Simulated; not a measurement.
# The ZnS/CdS superlattice along [001]: levels across the interface, part 2 of 3

How do the two sides of the ZnS/CdS superlattice along [001] line up? Spin–orbit coupling is left out of the bands throughout.

DFT, LDA, plane-wave PAW, default files, scalar-relativistic.

So far: The starting structure; Relaxing the atoms.

### 3. Bands by layer

The main run: states along the in-plane path, weighed by the side they lie on, with the projected DOS and the planar potential.

The input, input.yaml:

```yaml
crystal:
  lattice:
    - [3.8970422478, 0.0, 0.0]
    - [0.0, 3.8970422478, 0.0]
    - [0.0, 0.0, 22.2612901578]
  atoms:
    - { symbol: Zn, position: [0.0, 0.0, -0.0014683184] }
    - { symbol: S, position: [0.5, 0.0, 0.0550060196] }
    - { symbol: Zn, position: [0.5, 0.5, 0.1114300576] }
    - { symbol: S, position: [0.0, 0.5, 0.1678757966] }
    - { symbol: Zn, position: [0.0, 0.0, 0.2243116674] }
    - { symbol: S, position: [0.5, 0.0, 0.2807413708] }
    - { symbol: Zn, position: [0.5, 0.5, 0.3372031917] }
    - { symbol: S, position: [0.0, 0.5, 0.3932317451] }
    - { symbol: Cd, position: [0.0, 0.0, 0.4621135053] }
    - { symbol: S, position: [0.5, 0.0, 0.5306935514] }
    - { symbol: Cd, position: [0.5, 0.5, 0.5992759056] }
    - { symbol: S, position: [0.0, 0.5, 0.6678665041] }
    - { symbol: Cd, position: [0.0, 0.0, 0.7364499129] }
    - { symbol: S, position: [0.5, 0.0, 0.8050438269] }
    - { symbol: Cd, position: [0.5, 0.5, 0.8736201506] }
    - { symbol: S, position: [0.0, 0.5, 0.9425097844] }
kpoints:
  mp_grid: { grid: [6, 6, 2] }
scf:
  occupations: { method: fermi_dirac, width: 0.02 }
  n_extra_bands: 18
hamiltonian:
  xc: lda
  pseudopotentials: { kind: paw }
output:
  forces: true
  stress: true
  write_potential: true
  volumetric_format: []
  dos:
    projected: true
    de: 0.05
    e_range: [-30, 12]
    nscf_kmesh: { grid: [10, 10, 2] }
    method: { smearing: { sigma: 0.1, scheme: gaussian } }
  eigenstates:
    kpoints:
      - [0.5, 0.5, 0.0]
      - [0.46428571, 0.46428571, 0.0]
      - [0.42857143, 0.42857143, 0.0]
      - [0.39285714, 0.39285714, 0.0]
      - [0.35714286, 0.35714286, 0.0]
      - [0.32142857, 0.32142857, 0.0]
      # [... 26 more points ...]
      - [0.5, 0.4, 0.0]
      - [0.5, 0.45, 0.0]
    e_range: [-8.0, 6.0]
    unfold:
      supercell_matrix: [[1, 0, 0], [0, 1, 0], [0, 0, 1]]
      layers: { axis: 3, edges: [0.11278, 0.29037, 0.60296, 0.79037] }
```

Command:

```
dft run input.yaml --threads 3 --pin off --max-ram 8192MiB --backend cpu --events-out ev --progress --plain --runs-dir out
```

Numbers of over 12 decimals in the logs are rounded to 6 here.

The program printed:

```text
Warning: the atoms were moved onto the symmetric positions of the space group found under crystal.symmetry.tolerance 1.0e-5 (fractional; no operation is sought that the atoms, as they stand in a round, miss by more than twice it, and no atom is moved by as much as it), and the run uses the moved positions. Before a round's move an operation carried an atom to 3.01e-4 Å from where it should land, the largest such dist [...]
[...]
Crystal: 16 atoms, lattice volume = 338.081 Å³
Basis set: ecut = 420 eV, 6651 PW (Γ)
Bands: 106, of which v1, the nominal top of the filled ones, is band 88 counted from 1 (87 counted from 0)
Symmetry: 8 space group operations
[...]
k-points: 20 of 72
[...]
SCF iter   1: F=—  HF=-52424.133500 eV  |F-HF|=—  |Δ(HF+E_count)|=         —  Δρ=7.97e-3  dr2=2.16e-1  ethr=1.77e-3  ⟨swp⟩=6.0  Hψ=7639  notcnv=0  defer=50
[...]
SCF iter   9: F=-52424.067763 eV  HF=-52424.067763 eV  |F-HF|=1.58e-8  |Δ(HF+E_count)|=   6.76e-8  Δρ=2.64e-6  dr2=1.63e-8  ethr=5.68e-11  ⟨swp⟩=8.4  Hψ=12294  notcnv=0
SCF 1 converged in 9 iterations: F = -52424.067763 eV  dr2 = 1.63e-8
[...]
NSCF: frozen V_eff on 42 k-points
[...]
SCF converged after 9 iterations
Free energy (F): -52424.067763 eV
[...]
Internal energy: -52424.067763 eV  (E = F + TS)
E sigma→0 (E₀):  -52424.067763 eV
Fermi energy:    7.569010 eV
[...]
--- Forces (eV/Å), atoms counted from 1 ---
  atom   1  Zn     0.00000000     0.00000000     0.00053533
  atom   2  S      0.00000000     0.00000000     0.00092975
  atom   3  Zn     0.00000000     0.00000000     0.00029812
  atom   4  S     -0.00000000     0.00000000     0.00000000
  atom   5  Zn    -0.00000000     0.00000000    -0.00029812
  atom   6  S     -0.00000000     0.00000000    -0.00092975
  atom   7  Zn    -0.00000000     0.00000000    -0.00053533
  atom   8  S      0.00000000     0.00000000    -0.00061131
  atom   9  Cd     0.00000000     0.00000000     0.00045962
  atom  10  S      0.00000000     0.00000000    -0.00093555
  atom  11  Cd     0.00000000     0.00000000    -0.00021156
  atom  12  S     -0.00000000     0.00000000     0.00000000
  atom  13  Cd    -0.00000000     0.00000000     0.00021156
  atom  14  S      0.00000000     0.00000000     0.00093555
  atom  15  Cd     0.00000000     0.00000000    -0.00045962
  atom  16  S      0.00000000     0.00000000     0.00061131
  max |Σ_I F_I| component: 2.01e-27 eV/Å
--- Stress (GPa, compression-positive) ---
       -0.261794       0.000000       0.000000
        0.000000      -0.261794       0.000000
        0.000000       0.000000       0.000520
  P = ⅓ Tr σ = -0.1744 GPa (-1.744 kbar)
--- Band table (eV; the first three rows and the last of 20) ---
  k-point 0: bands = [... 84 lower, 6.5228, 6.7984, 6.9203, 6.9203, 8.2011, 9.4036, 9.5470, 9.8936, ... 14 higher]
  k-point 1: bands = [... 84 lower, 6.7058, 6.7058, 6.8721, 6.8721, 8.4658, 8.8846, 9.8578, 10.1164, ... 14 higher]
  k-point 2: bands = [... 84 lower, 6.5052, 6.5275, 6.6681, 6.8452, 9.1165, 9.6408, 9.9801, 10.2405, ... 14 higher]
  k-point 19: bands = [... 84 lower, 4.5938, 4.6307, 4.6718, 4.6718, 10.1908, 10.1916, 10.3172, 10.3331, ... 14 higher]
```

Wall time 1.9 min (3 threads of Intel Xeon at 2.80GHz (Skylake/Cascade Lake), shared host); peak memory 1.5 GiB.

Reading the cycles: dr2 is the Hartree energy of the density residual (eV), the measure of convergence; HF is the Harris–Foulkes estimate of the energy, which meets the free energy F at convergence.

This step gave:

```
free energy                                    : -52424.0678 eV
Fermi energy                                   : 7.569 eV
symmetry operations                            : 8
pressure                                       : -0.1744 GPa
gap on the k-mesh                              : 1.281 eV
zero of energy                                 : valence-band maximum
share of occupied states in no projected shell : 0.0115 of the occupied states in the window
```

A(k,E), total over k along the path and E. Zero: valence-band maximum.

Ten even steps from '0' (0.1 eV⁻¹) to '9' (26.0 eV⁻¹), each cell a mean:
```
11221122422100000111000000011122211
22122332122111111100000000112221122
33223211002321212211011110122222333
00110000100021111112210222111011100
11000000000111111110112111100000011
00000000000000000000000000000000000
00000000000000000000000000000000000
00000000000000000000000000000000000
00000000000000000000000000000000000
00000000000011111100000000000000000
00000000122232223232221221000000000
00000023222212222323344343331000000
00013432222232122111111223324431000
55652111223211112322211100023334655
54222232221122122011000000000223245
00111122111000000110100000000000100
22211111100111111001011011111112222
00011121111000000011111222222221000
22111100000000000000111111111112222
22211111110000000001111011111111222
88888998887777777778888999999998888
44443333344444444434433333333333444
```
Columns: k along the path (Å⁻¹) from 0 to 2.75; rows upwards: E (eV) from -7.05 to 5.49.

A(k,E), ZnS middle over k along the path and E. Zero: valence-band maximum.

Ten even steps from '_' (0.0 eV⁻¹) to '@' (9.0 eV⁻¹), each cell a mean:
```
__..............::__..______________________________________........__
....____..::::....::..__________________________________......____....
..........__________::::............________..______..................
________________________....__........::....__......__________________
__________________________........____________________________________
______________________________________________________________________
______________________________________________________________________
______________________________________________________________________
______________________________________________________________________
______________________________________________________________________
________________..........................____________________________
____________............__................::::::--::......____________
________::::......__........__....________........::--....::..________
::::--::..________......__................____________::::....::--::::
--::..______......::....::::..::::________________________........::--
____........::....______________________..______________________..____
______________________________________________________________________
______....__........________________....__________............________
::::::......____________________________........__............::::::::
::::::::............__________________........__................::::::
%%%%%%%%%%@@@@%%%%%%####################%%##%%@@@@@@@@@@@@@@%%%%%%%%%%
------::--------======++++++++++++++======------------::::::::::------
```
Columns: k along the path (Å⁻¹) from 0 to 2.75; rows upwards: E (eV) from -7.05 to 5.49.

A(k,E), CdS middle over k along the path and E. Zero: valence-band maximum.

Ten even steps from '_' (0.0 eV⁻¹) to '@' (3.1 eV⁻¹), each cell a mean:
```
....::::::::----**++==--::______::==----....__________....----::::....
--==----------::....::..::==--==::______....________....--::--::--==--
++**====**++==::..__..--..........--::..__........__..::::==--==****++
__..::--......::::..____::::--::::____....____::::--..----::----::..__
::::..____________........______........------::::::::__________..::::
____________________....__......__..::..______________________________
________________________..______....__________________________________
__________________________......______________________________________
______________________________________________________________________
________________________..--::::........______________________________
________________..::====++==--========------==++##--__________________
____________--====++==--::====--==++==++******--::--****..____________
______--++**====----==++**====++--::::..__....----------%%##==::______
@@@@@@**==--::::======::..______::----::::..::..____..::--++##%%@@@@@@
**====--==--++--::::____..........__..::....__................====++**
________::::::..__......__________....__--....________________________
++++++++--::::..::____............____..__::....::::::::::::--++**++++
......::..::::::::::................::::------========--====::........
____________________________________________....______________________
______________________________________________________________________
______________________________________________________________________
####%%##++==::--::..__________________..::::::--::--==******##**######
```
Columns: k along the path (Å⁻¹) from 0 to 2.75; rows upwards: E (eV) from -7.05 to 5.49.

Peaks of A(k,E) at the labelled points: for each region the eleven nearest the zero at most, each over 6 % of that point's highest, less those above the energy where the solved bands run out; weight and spread sum the levels within three half widths or 0.3 eV, so near peaks share levels. Peaks of the spectral function, the first 40 of 96 rows:

```csv
point,weight on,E (eV),A (1/eV),weight near the peak,rms spread of levels (eV)
M,total,-5.05,19.8,4,0.028
M,total,-4.13,24.97,4,0.004
M,total,-2.93,14.64,4,0.071
M,total,-2.79,16.09,10,0.165
M,total,-2.51,40.52,14,0.175
M,total,-2.25,26.4,10,0.126
M,total,3.11,12.77,2,0.003
M,total,3.97,31.77,6,0.024
M,total,4.57,13.6,4,0.105
M,total,4.77,13.63,4,0.105
M,total,5.41,9.951,2,0.028
M,ZnS middle,-5.81,7.113,2.58,0.136
M,ZnS middle,-5.03,9.064,1.57,0.022
M,ZnS middle,-2.93,5.576,1.517,0.07
M,ZnS middle,-2.79,5.25,2.007,0.146
M,ZnS middle,-2.51,3.679,2.338,0.225
M,ZnS middle,-2.25,5.689,1.392,0.124
M,ZnS middle,3.11,1.648,0.258,0.003
M,ZnS middle,3.97,5.268,0.933,0.021
M,ZnS middle,4.57,1.166,0.696,0.085
M,ZnS middle,4.77,3.601,0.696,0.085
M,ZnS middle,5.39,2.647,0.523,0.028
M,CdS middle,-6.79,7.055,1.444,0.037
M,CdS middle,-4.15,8.115,1.32,0.003
M,CdS middle,-2.49,11.37,2.653,0.119
M,CdS middle,-2.25,4.498,2.535,0.107
M,CdS middle,3.11,2.993,0.472,0.003
M,CdS middle,3.97,7.041,1.213,0.018
M,CdS middle,4.57,3.677,0.756,0.091
M,CdS middle,4.77,1.453,0.756,0.091
M,CdS middle,5.39,1.328,0.255,0.028
Γ,total,-2.59,15.66,4,0.051
Γ,total,-2.15,13.16,2,0
Γ,total,-1.79,13.3,2,0
Γ,total,-1.31,18.59,6,0.055
Γ,total,-1.23,23.12,6,0.055
Γ,total,-0.49,16.03,4,0.046
Γ,total,-0.41,16.05,5,0.135
Γ,total,-0.11,8.966,5,0.18
Γ,total,-0.01,13.67,3,0.057
```

The DOS has structure finer than the step of the table below, so its rows give means over 1 eV, whole bins alone (the curve runs from -15.0 to 5.88 eV). Peaks (eV: height): total -7.8: 60.5, -7.5: 63.7, -6.5: 62.0, -6.1: 63.7; S 3p -7.8: 4.25, -6.5: 6.00, -4.4: 5.83, -1.7: 14.3; Zn 3d -6.5: 54.9, -6.1: 61.7; Cd 4d -7.8: 55.5, -7.5: 61.7; S 3s -12.2: 30.1.

* holds the states left over by the projection beside any projected weight of its own, shared among the starred shells. The DOS by E, zero at the valence-band maximum; means over each step; 7 of 9 lines; values in states/eV/cell:

```csv
E (eV),total,S 3p,Zn 3d,Cd 4d,S 3s,Cd 5s,Zn 4s
-14,0.00134,0,0,0,8.5e-4,2.1e-5,4.5e-4
-13,3.79,0.0248,0.0513,0.0579,2.80,0.276,0.568
-12,12.2,0.0328,0.284,0.657,10.4,0.471,0.335
-11,0,0,0,0,0,0,0
-10,0,0,0,0,0,0,0
-9,0,0,0,0,0,0,0
-8,27.3,1.52,0.121,25.4,0.0615,0.112,0.0354
-7,23.4,1.42,9.51,11.8,0.381,0.127,0.165
-6,29.3,1.18,27.3,0.267,0.207,0.0544,0.241
-5,6.02,3.59,0.624,0.101,0.181,0.448,1.01
-4,6.62,3.89,0.493,0.280,0.367,1.12,0.356
-3,8.04,6.29,0.474,0.269,0.253,0.265,0.173
-2,14.0,11.9,0.561,0.477,0.158,0.163,0.118
-1,11.5,10.0,0.447,0.468,0.0597,0.0576,0.0372
0,1.81,1.60,0.0719,0.0874,0.00475,0.00428,0.00230
1,0.0133,0.00113,0,0,0.00406,0.00627,0.00164
2,0.313,0.0686,7.0e-4,0.00137,0.0666,0.136,0.0283
3,3.35,0.585,0.00549,0.00626,0.324,0.946,0.440
4,10.1,1.71,0.0197,0.0184,0.437,1.79,1.53
5,8.67,1.44,0.0148,0.0139,0.122,0.980,1.12
```

Sums over each group's atoms; a table of it gives point samples, which can step over narrow peaks. The DOS of the group by E, zero at the valence-band maximum; 7 of 14 lines; values in states/eV:

```csv
E (eV),other atoms: S 3p,other atoms: Zn 3d,other atoms: Cd 4d,other atoms: S 3s,ZnS middle: Zn 3d,CdS middle: Cd 4d,ZnS middle: S 3p
-14,0,0,0,0,0,0,0
-13,0.0134,0.0173,0.0116,1.47,0.00811,4.7e-4,0.00649
-12,0.0123,0.221,0.326,5.75,0.0804,0.103,0.00263
-11,0,0,0,0,0,0,0
-10,0,0,0,0,0,0,0
-9,0,0,0,0,0,0,0
-8,1.85,0.0508,20.9,0.0225,0.00145,8.27,5.9e-5
-7,0.209,0.169,4.98,0.457,0.00899,2.55,0.00179
-6,0.522,19.8,0.277,0.349,6.89,0.0164,0.121
-5,3.10,0.621,0.0852,0.143,0.225,0.00829,1.06
-4,2.99,0.387,0.249,0.307,0.107,0.0897,0.300
-3,5.00,0.397,0.189,0.177,0.146,0.0555,1.16
-2,8.57,0.398,0.343,0.124,0.133,0.122,1.35
-1,7.82,0.345,0.360,0.0465,0.119,0.121,1.23
0,0.661,0.0274,0.0393,9.7e-4,0.00856,0.0146,0.0838
1,2.7e-5,0,0,1.5e-4,0,0,0
2,0.0470,5.1e-4,0.00114,0.0425,9.4e-5,4.7e-4,0.00193
3,0.414,0.00328,0.00356,0.255,0.00102,0.00128,0.0284
4,1.40,0.0157,0.0154,0.319,0.00508,0.00512,0.200
5,0.940,0.0104,0.00837,0.0720,0.00372,0.00270,0.200
```

This run's widths, added to any smearing of the DOS itself: Gaussian 0.15 eV, Lorentzian 0.2 eV plus 0.08 an eV of depth. Table of intensity by binding energy, zero at the valence-band maximum; values in % of the maximum within 13 eV:

```csv
binding energy (eV),21.2 eV,60 eV,150 eV,1486.7 eV,5414.7 eV
-1.0,1.73,0.613,0.553,0.658,0.633
-0.5,2.76,0.805,0.757,0.869,0.826
0.0,8.95,1.74,1.76,1.89,1.72
0.5,28.5,4.51,4.86,4.96,4.46
1.0,47.0,7.00,7.85,7.77,7.04
1.5,53.5,7.90,9.05,8.86,8.21
2.0,51.5,7.77,9.00,8.81,8.50
2.5,43.4,7.07,8.24,8.13,8.26
3.0,31.2,5.98,7.04,6.94,7.43
3.5,19.7,5.28,5.91,6.25,7.48
4.0,22.1,6.56,7.52,7.89,10.2
4.5,25.9,8.27,10.4,9.78,12.1
5.0,23.0,10.3,13.9,11.4,11.3
5.5,22.4,17.8,27.1,18.1,12.8
6.0,47.1,45.8,78.9,45.6,26.7
6.5,63.5,60.5,90.7,60.1,38.4
7.0,62.4,61.3,37.6,61.4,54.7
7.5,96.3,96.6,19.4,96.7,96.0
8.0,75.1,74.3,11.8,74.3,74.6
8.5,28.1,27.6,5.73,27.8,27.9
9.0,12.4,12.2,3.37,12.4,12.7
9.5,6.92,6.86,2.34,7.24,7.80
10.0,4.46,4.54,1.83,5.10,6.08
10.5,3.14,3.42,1.62,4.31,6.00
11.0,2.33,3.02,1.72,4.59,7.75
11.5,-,3.43,2.41,6.69,13.4
12.0,-,5.00,4.07,11.8,26.0
12.5,-,4.97,4.25,12.5,28.4
13.0,-,3.02,2.56,7.37,16.7
13.5,-,1.79,1.42,3.94,8.52
14.0,-,1.20,0.888,2.34,4.74
14.5,-,0.898,0.629,1.58,3.00
15.0,-,-,-,-,-
```

Maxima picked by a test of local sharpness, so broad peaks and shoulders can be missing; peaks within 0.45 eV of a curve's cut are left out. Valence peaks, by row:

```csv
photon energy (eV),binding energy (eV),height (% of the maximum within 13 eV),main shell,its share (%)
21.2,7.648,100,Cd 4d,89.82
21.2,6.448,63.78,Zn 3d,60.42
21.2,4.498,25.95,S 3p,76.83
21.2,1.698,55.02,S 3p,92.73
60,12.25,5.469,Cd 4d,45.36
60,7.598,100,Cd 4d,94.42
60,6.398,60.95,Zn 3d,73.39
150,12.3,4.6,S 3s,69.96
150,6.298,100,Zn 3d,97.87
150,1.748,9.399,S 3p,65.91
1487,12.3,13.5,S 3s,74.71
1487,7.598,100,Cd 4d,93.97
1487,6.398,60.54,Zn 3d,72.2
1487,1.748,9.219,S 3p,51.44
5415,12.3,30.44,S 3s,84.62
5415,7.648,100,Cd 4d,95.84
5415,4.548,12.14,Cd 4d,24.91
5415,1.798,8.764,S 3p,42.96
```

(Part 2 of 3 ends here.)

[Logs are printed without paths, hosts, clocks, repeated set-up lines and the standing remarks that a program may print on its own settings, such as how far it seeks lower states.]

[Hosts, paths, dates, database ids (printed as entryN), source tags and the programs' standing remarks are cut or masked in the printed files.]

[Maps of the electrostatic potential energy from the program leave out the sawtooth potential of an applied field or a dipole correction, so their vacuum need not be flat; work functions include it.]
